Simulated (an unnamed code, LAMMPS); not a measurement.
# Localised basis functions on free surface of aqueous N(CH3)4+ and Cl-, 4.5 mol of salt per kg of water at 280 K (219 atoms)

Aim: test how closely localised support functions follow the reference on free surface of aqueous N(CH3)4+ and Cl-, 4.5 mol of salt per kg of water at 280 K (219 atoms), and at what cost. A setting counts as converged where the r.m.s. difference of forces stays under 1 % of the r.m.s. force.

Calculated with the unnamed code; Kohn-Sham DFT, PBE+D4, PAW (set soft_2), plane waves.

**1. The structure**

The cell holds 219 atoms: 16 C, 4 N, 146 H, 49 O and 4 Cl. Cell: a = 12.255 Å, b = 12.255 Å, c = 26.521 Å, α = 90.0°, β = 90.0°, γ = 90.0°. 49 H2O, 4 N(CH3)4+, 4 Cl- placed at random, at 1.01 g/cm³, as a film with 12 Å of vacuum; overlaps pushed apart, then 10 ps at 320 K with Joung-Cheatham ions (J. Phys. Chem. B 112, 9020 (2008)); MMFF94 bonds, angles, torsions, charges and radii (Halgren, J. Comput. Chem. 17, 490 (1996)) in harmonic and 12-6 forms; SPC/E water (Berendsen, Grigera and Straatsma, J. Phys. Chem. 91, 6269 (1987)); charges of ions scaled by 0.85. Snapshot after 20 ps at 280 K and fixed volume. Vacuum lies along c.

Before any run, some limits are plain. The network of contacts between molecules at the start is that of the classical potential that made the cell, and needn't be the one that DFT or experiment would give. The concentration wasn't checked against solubility and may exceed it. Beside vacuum, support functions can miss their usual error bounds without a warning. The Brillouin zone is sampled at Γ only, in a cell whose shortest periodic width is 12 Å.

**2. Making the structure**

A classical potential supplies the starting structure, since it reaches far longer times than DFT.

This step: classical MD, Joung-Cheatham ions (J. Phys. Chem. B 112, 9020 (2008)); MMFF94 bonds, angles, torsions, charges and radii (Halgren, J. Comput. Chem. 17, 490 (1996)) in harmonic and 12-6 forms; SPC/E water (Berendsen, Grigera and Straatsma, J. Phys. Chem. 91, 6269 (1987)); charges of ions scaled by 0.85 (LAMMPS 22 Jul 2025 - Update 4).

Input file in.lmp:

```
# free surface of aqueous N(CH3)4+ and Cl-, 4.5 mol of salt per kg of water
units real
atom_style full
boundary p p p
bond_style harmonic
angle_style harmonic
dihedral_style opls
improper_style harmonic
special_bonds lj 0 0 0.5 coul 0 0 0.75
read_data data.lmp
neigh_modify delay 0 every 1 check yes one 4000
comm_modify cutoff 12.0
timestep 0.5
thermo_style custom step time temp pe press density
thermo_modify norm yes
# push overlapping molecules apart
pair_style soft 2.6
pair_coeff * * 0.0
variable a equal ramp(1,60)
fix ad all adapt 1 pair soft a * * v_a
velocity all create 320 383752 mom yes dist gaussian
fix lim all nve/limit 0.03
fix lan all langevin 320 320 50 383753 zero yes
thermo 1000
run 3000 post no
unfix ad
pair_style lj/cut/coul/long 9.0
pair_modify mix arithmetic
pair_coeff 1 1 0.0678 3.3680   # C
pair_coeff 2 2 0.0721 3.3270   # N
pair_coeff 3 3 0.0216 2.5400   # H
pair_coeff 4 4 0.1553 3.1660   # O
pair_coeff 5 5 0.0000 1.0000   # H
pair_coeff 6 6 0.0128 4.8305   # Cl
# [... 19 lines left out ...]
compute msd all msd com yes
thermo 5000
fix md all nvt temp 280 280 100
run 20000 post no
print "== T280: mean square displacement over the hold $(c_msd[4]:%.2f) A^2"
unfix md
uncompute msd
write_dump all custom T280.dump id type xs ys zs modify sort id
```

On the command line:

```
$ lmp -in in.lmp -log none -nocite
```

Numbers of over 12 decimals in the logs are rounded to 6 here.

The log of the run:

```text
LAMMPS (22 Jul 2025 - Update 4)
Reading data file ...
  orthogonal box = (0 0 0) to (12.25474 12.25474 26.52065)
  219 atoms
  orthogonal box = (0 0 0) to (12.25474 12.25474 26.52065)
  162 bonds
  169 angles
  144 dihedrals
   Step          Time           Temp          PotEng         Press         Density
         0   0              320            0.20815388     436.30125      0.55080763
      1000   500            357.82185      0.73256991     8140.455       0.55080763
      2000   1000           323.75772      0.68465815     3290.9386      0.55080763
      3000   1500           327.75236      0.70357778     2010.2362      0.55080763
PPPM initialization ...
  G vector (1/distance) = 0.300421
  grid = 8 8 15
  estimated relative force accuracy = 4.1539014e-05
   Step          Time           Temp          PotEng         Press         Density
[... 14 lines left out ...]
      2000   1000           290.72152     -3.3481436      643.453        0.55080763
   Step          Time           Temp          PotEng         Press         Density
      2000   1000           375.01356     -3.6084903     -10511.446      0.55080763
[... 5 lines left out ...]
   Step          Time           Temp          PotEng         Press         Density
[... 4 lines left out ...]
   Step          Time           Temp          PotEng         Press         Density
[... 2 lines left out ...]
     25000   24000          275.16622     -3.7449896      428.13944      0.55080763
     30000   29000          271.60105     -3.796389       1232.6904      0.55080763
     35000   34000          272.90857     -3.8435212     -2772.1131      0.55080763
     37000   36000          266.14328     -3.7723612     -1742.898       0.55080763
== T280: mean square displacement over the hold 11.98 A^2
```

The input also reads data.lmp (atoms, bonds and types; not printed here).

**3. Plane-wave single point**

The first run uses the default basis; a harder plane-wave run follows as the reference for the support functions.

Input file input.yaml:

```yaml
crystal:
  lattice:
    - [12.25474, 0.0, 0.0]
    - [0.0, 12.25474, 0.0]
    - [0.0, 0.0, 26.52065]
  atoms:
    - { symbol: C, position: [0.55803, 0.29908, 0.26622] }
    - { symbol: "N", position: [0.55669, 0.19706, 0.29908] }
    - { symbol: C, position: [0.66372, 0.18161, 0.32808] }
    - { symbol: C, position: [0.53237, 0.10224, 0.26632] }
    - { symbol: C, position: [0.46728, 0.20676, 0.33814] }
    - { symbol: H, position: [0.63894, 0.30661, 0.24932] }
    - { symbol: H, position: [0.55943, 0.37313, 0.2892] }
    - { symbol: H, position: [0.49942, 0.29352, 0.2351] }
    - { symbol: H, position: [0.65688, 0.10998, 0.35471] }
    - { symbol: H, position: [0.73508, 0.1671, 0.30439] }
    - { symbol: H, position: [0.67464, 0.26014, 0.34757] }
    - { symbol: H, position: [0.60034, 0.07752, 0.24358] }
    - { symbol: H, position: [0.46163, 0.11846, 0.24284] }
    - { symbol: H, position: [0.51544, 0.03506, 0.29185] }
    - { symbol: H, position: [0.38713, 0.23072, 0.3201] }
    - { symbol: H, position: [0.45557, 0.12881, 0.35724] }
    - { symbol: H, position: [0.49593, 0.26553, 0.36461] }
    - { symbol: C, position: [0.62426, 0.57775, 0.56434] }
    - { symbol: "N", position: [0.61175, 0.69351, 0.55523] }
    - { symbol: C, position: [0.50196, 0.71846, 0.5292] }
    - { symbol: C, position: [0.70635, 0.72428, 0.51959] }
    - { symbol: C, position: [0.6224, 0.75616, 0.6026] }
    - { symbol: H, position: [0.62432, 0.53784, 0.52753] }
    - { symbol: H, position: [0.55305, 0.55046, 0.58636] }
    - { symbol: H, position: [0.70209, 0.55914, 0.58285] }
    - { symbol: H, position: [0.48174, 0.80409, 0.53609] }
    - { symbol: H, position: [0.51303, 0.70058, 0.48965] }
    - { symbol: H, position: [0.44082, 0.66961, 0.54629] }
    - { symbol: H, position: [0.68019, 0.70581, 0.48126] }
    - { symbol: H, position: [0.77556, 0.67133, 0.53333] }
    - { symbol: H, position: [0.72719, 0.8093, 0.52576] }
    - { symbol: H, position: [0.55432, 0.72394, 0.62471] }
    [... 181 atom lines left out ...]
    - { symbol: H, position: [0.39378, 0.50818, 0.38629] }
    - { symbol: H, position: [0.30212, 0.46722, 0.42678] }
    - { symbol: Cl, position: [0.17636, 0.77095, 0.4971] }
    - { symbol: Cl, position: [0.58928, 0.57075, 0.39422] }
    - { symbol: Cl, position: [0.33593, 0.36243, 0.49568] }
    - { symbol: Cl, position: [0.17067, 0.07662, 0.36971] }
kpoints:
  mp_grid: { grid: [1, 1, 1] }
hamiltonian:
  xc: pbe
  dispersion: d4
scf:
  occupations: { method: fixed }
output:
  forces: true
  populations: intrinsic
  dos:
    method: { smearing: { sigma: 0.1 } }
    de: 0.1
    projected: { site_lists: { C: [C], Cl: [Cl], H: [H], "N": ["N"], O: [O] } }
  eigenvalues: true
  write_density: true
  write_potential: true
  volumetric_format: npy
```

On the command line:

```
$ dft run input.yaml --threads 8 --pin off --max-ram 15872MiB --backend cpu --events-out ev --progress --plain --runs-dir out
```

The log of the run:

```text
Engine: dft, x86_64-unknown-linux-gnu
Pseudopotentials: kind: paw
Pseudopotential: C, paw, valence charge 4, recommended cutoff 420 eV (normal), C.paw
Pseudopotential: N, paw, valence charge 5, recommended cutoff 420 eV (normal), N.paw
Pseudopotential: H, paw, valence charge 1, recommended cutoff 420 eV (normal), H.paw
Pseudopotential: O, paw, valence charge 6, recommended cutoff 420 eV (normal), O.paw
Pseudopotential: Cl, paw, valence charge 7, recommended cutoff 420 eV (normal), Cl.paw
[... 5 lines on functional and potentials left out ...]
Crystal: 219 atoms, lattice volume = 3982.835 Å³
Basis set: ecut = 420 eV, 77897 PW (Γ), exchange–correlation on 180×180×360 points (8 copies of the dense FFT grid, shifted against one another)
Bands: 495, of which v1, the nominal top of the filled ones, is band 276 counted from 1 (275 counted from 0)
Symmetry: 1 space group operations
Space group: P1 (ITA 1), of the structure as read, at distance tolerance 1.6e-4 Å
k-points: 1
[... 11 lines on functional and potentials left out ...]
Initial density: superposition of atomic densities (neutral atoms: chi_scale 0, normalization atom), corrected by the library's trained network
Initial wavefunctions: pseudopotential atomic-orbital guess
Functional: x = pbe(κ = 0.804, μ = 0.219515), c = pbe(β = 0.066725)
SCF iter   1: F=—  HF=-40030.049371 eV  |F-HF|=—  |Δ(HF+E_count)|=         —  Δρ=2.92e-3  dr2=4.70e-1  ethr=1.77e-3  ⟨swp⟩=5.0  Hψ=1746  notcnv=0  defer=217
preconditioner: auto → Resta (q_TF=auto, 1.963 Å⁻¹)  ε∞=1.7  [insulator: Δε(μ)=4.316 eV  Ē_g=16.001 eV  n_scr=500 (ndim 8)  ℏωp=13.8 eV  f_vac=0.511  ε∞_Penn≈1.7  vacuum switching on, ρ_ref=1.9e-2 e/Å³]
SCF iter   2: F=—  HF=-40029.903787 eV  |F-HF|=—  |Δ(HF+E_count)|=   1.46e-1  Δρ=1.34e-3  dr2=6.28e-2  ethr=8.52e-5  ⟨swp⟩=2.0  Hψ=791  notcnv=0  defer=217
SCF iter   3: F=—  HF=-40029.884006 eV  |F-HF|=—  |Δ(HF+E_count)|=   1.98e-2  Δρ=5.50e-4  dr2=1.31e-2  ethr=1.14e-5  ⟨swp⟩=3.0  Hψ=561  notcnv=0  defer=217
SCF iter   4: F=—  HF=-40029.883320 eV  |F-HF|=—  |Δ(HF+E_count)|=   6.86e-4  Δρ=1.90e-4  dr2=1.13e-3  ethr=2.38e-6  ⟨swp⟩=3.0  Hψ=561  notcnv=0  defer=217
SCF iter   5: F=—  HF=-40029.883413 eV  |F-HF|=—  |Δ(HF+E_count)|=   9.31e-5  Δρ=5.41e-5  dr2=7.49e-5  ethr=2.05e-7  ⟨swp⟩=2.0  Hψ=559  notcnv=0  defer=217
SCF iter   6: F=—  HF=-40029.885827 eV  |F-HF|=—  |Δ(HF+E_count)|=   2.41e-3  Δρ=2.17e-5  dr2=1.28e-5  ethr=1.36e-8  ⟨swp⟩=2.0  Hψ=768  notcnv=0  defer=217
SCF iter   7: F=—  HF=-40029.885828 eV  |F-HF|=—  |Δ(HF+E_count)|=   6.33e-7  Δρ=5.59e-6  dr2=6.58e-7  ethr=2.32e-9  ⟨swp⟩=2.0  Hψ=553  notcnv=0  defer=217
SCF iter   8: F=-40029.885829 eV  HF=-40029.885829 eV  |F-HF|=3.42e-8  |Δ(HF+E_count)|=   1.10e-6  Δρ=1.55e-6  dr2=6.37e-8  ethr=1.81e-11  ⟨swp⟩=27.0  Hψ=5368  notcnv=0
SCF 1 converged in 8 iterations: F = -40029.885829 eV  dr2 = 6.37e-8
  greatest PAW one-centre occupation: 0.905 electrons in one spin orbital (limit 2), on the Cl atom at site 218 (counted from 0), in its partial waves of l = 0
WARN: The output density's exchange-correlation potential varies sharply where the density is thin. Do not read a vacuum level from v_tot or v_xc, or from such a field of the output density. On a cell that repeats whose density bears no net charge and no dipole along the vacuum's axis use v_es (v_loc + v_h of the components); [...]
SCF converged after 8 iterations
Free energy (F): -40029.885829 eV
Harris-Foulkes:  -40029.885829 eV  (|F-HF|=3.42e-8)
Internal energy: -40029.885829 eV  (E = F + TS)
E sigma→0 (E₀):  -40029.885829 eV
Fermi energy:    -3.404460 eV
--- Per-component energies (eV) ---
  E_band       = -5988.330105
  E_kinetic    = 13167.218423
  E_local      = -186436.747944  (includes V_loc(G=0)·N_el)
  E_nonlocal   = 3331.317338
  E_hartree    = 86986.776869
  E_xc         = -6309.153324
  E_vxc        = -7974.444363  (∫ρ·V_xc dr)
  E_paw        = -12585.304691  (= ΣΔE_a)
  E_vpaw       = -2049.188459  (= ΣTr[D̂ρ^β])
  E_aug_tail   = -0.056697  (compensation charges beyond the density's cutoff)
  E_ewald      = 61822.458612
  E_disp       = -6.394415  (pairwise vdW)
  E_smearing   = -0.000000  (= −TS)
  E_closure    = 0.000000  (closes the sum)
  Σ components = -40029.885829   (vs F -40029.885829, Δ=0.00e0)
--- Forces (eV/Å), atoms counted from 1 ---
  atom   1  C      1.41627521     0.04566945     0.17078318
  atom   2  N      0.02787267     0.25608198    -0.29035888
  atom   3  C     -0.45382417     0.10621911     0.51870043
  atom   4  C     -0.27734204    -0.58178279     0.51973499
  atom   5  C     -1.05348250    -0.09869648    -1.01390460
  atom   6  H      0.28244486    -0.54658910    -0.31867462
  atom   7  H     -0.91515466    -0.00724413     0.20910319
  atom   8  H     -0.37539582     0.19240632     0.58581113
  atom   9  H     -0.14731058     0.98940179    -0.61248628
  atom  10  H     -0.28500739    -0.03242414    -0.48605202
  atom  11  H      0.08149845    -0.32030670     0.27860208
  atom  12  H      0.78881386     0.20301642    -0.43770137
  atom  13  H     -0.23754150     0.08706825     0.03968409
  atom  14  H     -0.19635211    -0.35189383    -0.03866294
[...]
atom 218  Cl    -0.09148190    -0.00711075     0.33326340
  atom 219  Cl    -0.21895119     0.00110853     0.10192722
  max |Σ_I F_I| component: 6.50e-5 eV/Å
--- Band table (eV) ---
  k-point 0: bands = ["-23.6910", "-23.6379", "-23.5064", "-23.2967", [... 479 levels ...], "7.3903", "7.3960", "7.4335", "7.4377", "7.4541", "7.4920", "7.5277", "7.5387", "7.5494", "7.5666", "7.5931", "7.6060"]
--- intrinsic populations: 219 sites ---
  site symbol       q [e]
     0      C      4.4492
     1      N      4.8925
     2      C      4.4115
[...]
218     Cl      7.6186
  spilling = 0.000000 (of n_electrons = 552.000000)
```

Wall time 25 s (8 threads of Intel Xeon Platinum 8488C (Sapphire Rapids), shared host); peak memory 5.5 GiB; 3 min of CPU time.

The program notes that the exchange-correlation potential is rough where the density is thin.

Numbers from this run:

| Quantity | Value |
| --- | --- |
| free energy | -40029.8858 eV |
| free energy per atom | -182.7849 eV/atom |
| SCF cycles | 8 |
| r.m.s. force component | 0.5896 eV/Å |
| longest force | 2.856 eV/Å |
| Fermi energy | -3.404 eV |
| gap (highest filled to lowest empty level) | 4.017 eV |

The r.m.s. force component of 0.59 eV/Å sets the scale for the differences below.

**4. Plane waves at 750 eV (750 eV)**

The grid of the support functions holds more waves than the default cutoff, so they are judged against a harder plane-wave run.

input.yaml, the sections that differ from step 3:

```yaml
output:
  forces: true
  eigenvalues: true
basis:
  ecutwfc: "750 eV"
# crystal, kpoints, hamiltonian, scf: as in step 3
```

The log of the run:

```text
[...]
Crystal: 219 atoms, lattice volume = 3982.835 Å³
Basis set: ecut = 750 eV, 185847 PW (Γ), exchange–correlation on 240×240×480 points (8 copies of the dense FFT grid, shifted against one another)
Bands: 495, of which v1, the nominal top of the filled ones, is band 276 counted from 1 (275 counted from 0)
Symmetry: 1 space group operations
[...]
k-points: 1
[...]
SCF iter   1: F=—  HF=-40031.005031 eV  |F-HF|=—  |Δ(HF+E_count)|=         —  Δρ=3.08e-3  dr2=4.76e-1  ethr=1.77e-3  ⟨swp⟩=5.0  Hψ=1746  notcnv=0  defer=217
[...]
SCF iter   3: F=—  HF=-40030.841429 eV  |F-HF|=—  |Δ(HF+E_count)|=   1.97e-2  Δρ=5.93e-4  dr2=1.34e-2  ethr=1.17e-5  ⟨swp⟩=3.0  Hψ=561  notcnv=0  defer=42
automatic band count: iteration 3 solves 320 bands in place of 495: the levels show a gap, and the empty bands left out lie too high to hold charge; the band table lists the bands solved (type scf.n_extra_bands for more)
SCF iter   4: F=—  HF=-40030.840578 eV  |F-HF|=—  |Δ(HF+E_count)|=   8.52e-4  Δρ=1.92e-4  dr2=1.12e-3  ethr=2.42e-6  ⟨swp⟩=3.0  Hψ=561  notcnv=0  defer=42
[...]
SCF iter   8: F=-40030.840933 eV  HF=-40030.840933 eV  |F-HF|=5.72e-8  |Δ(HF+E_count)|=   7.78e-7  Δρ=1.41e-6  dr2=4.80e-8  ethr=1.81e-11  ⟨swp⟩=17.0  Hψ=1807  notcnv=0
SCF 1 converged in 8 iterations: F = -40030.840933 eV  dr2 = 4.80e-8
[...]
SCF converged after 8 iterations
Free energy (F): -40030.840933 eV
[...]
Internal energy: -40030.840933 eV  (E = F + TS)
E sigma→0 (E₀):  -40030.840933 eV
Fermi energy:    -3.404978 eV
[...]
Σ components = -40030.840933   (vs F -40030.840933, Δ=0.00e0)
--- Forces (eV/Å), atoms counted from 1 ---
  atom   1  C      1.41874879     0.05393677     0.16518960
  atom   2  N      0.02833060     0.25563416    -0.29048862
  atom   3  C     -0.44566348     0.10636198     0.52291494
  atom   4  C     -0.27931136    -0.59020454     0.51473124
[...]
atom 219  Cl    -0.21915312     0.00106882     0.10198157
  max |Σ_I F_I| component: 4.84e-5 eV/Å
--- Band table (eV) ---
[...]
```

It took 28 s on 8 threads; peak memory 12 GiB; 3.5 min of CPU time.

Forces differ from the reference by 9.1 meV/Å r.m.s., 1.5 % of their size, over a tolerance of 1 %; the energy by -4.4 meV/atom. This is the tighter run, so the reference isn't converged in this setting (nor is this run shown to be).

(Continued in part 2 of 4.)

[Logs are printed without paths, hosts, clocks, repeated set-up lines and the standing remarks that a program may print on its own settings, such as how far it seeks lower states.]

[Hosts, paths, dates, database ids (printed as entryN), source tags and the programs' standing remarks are cut or masked in the printed files.]

[The MMFF94 radii named for the starting cell were scaled by 0.96; in molecules described by MMFF94, hydrogen bound to N, O or S took a small fixed 12-6 site in their place.]
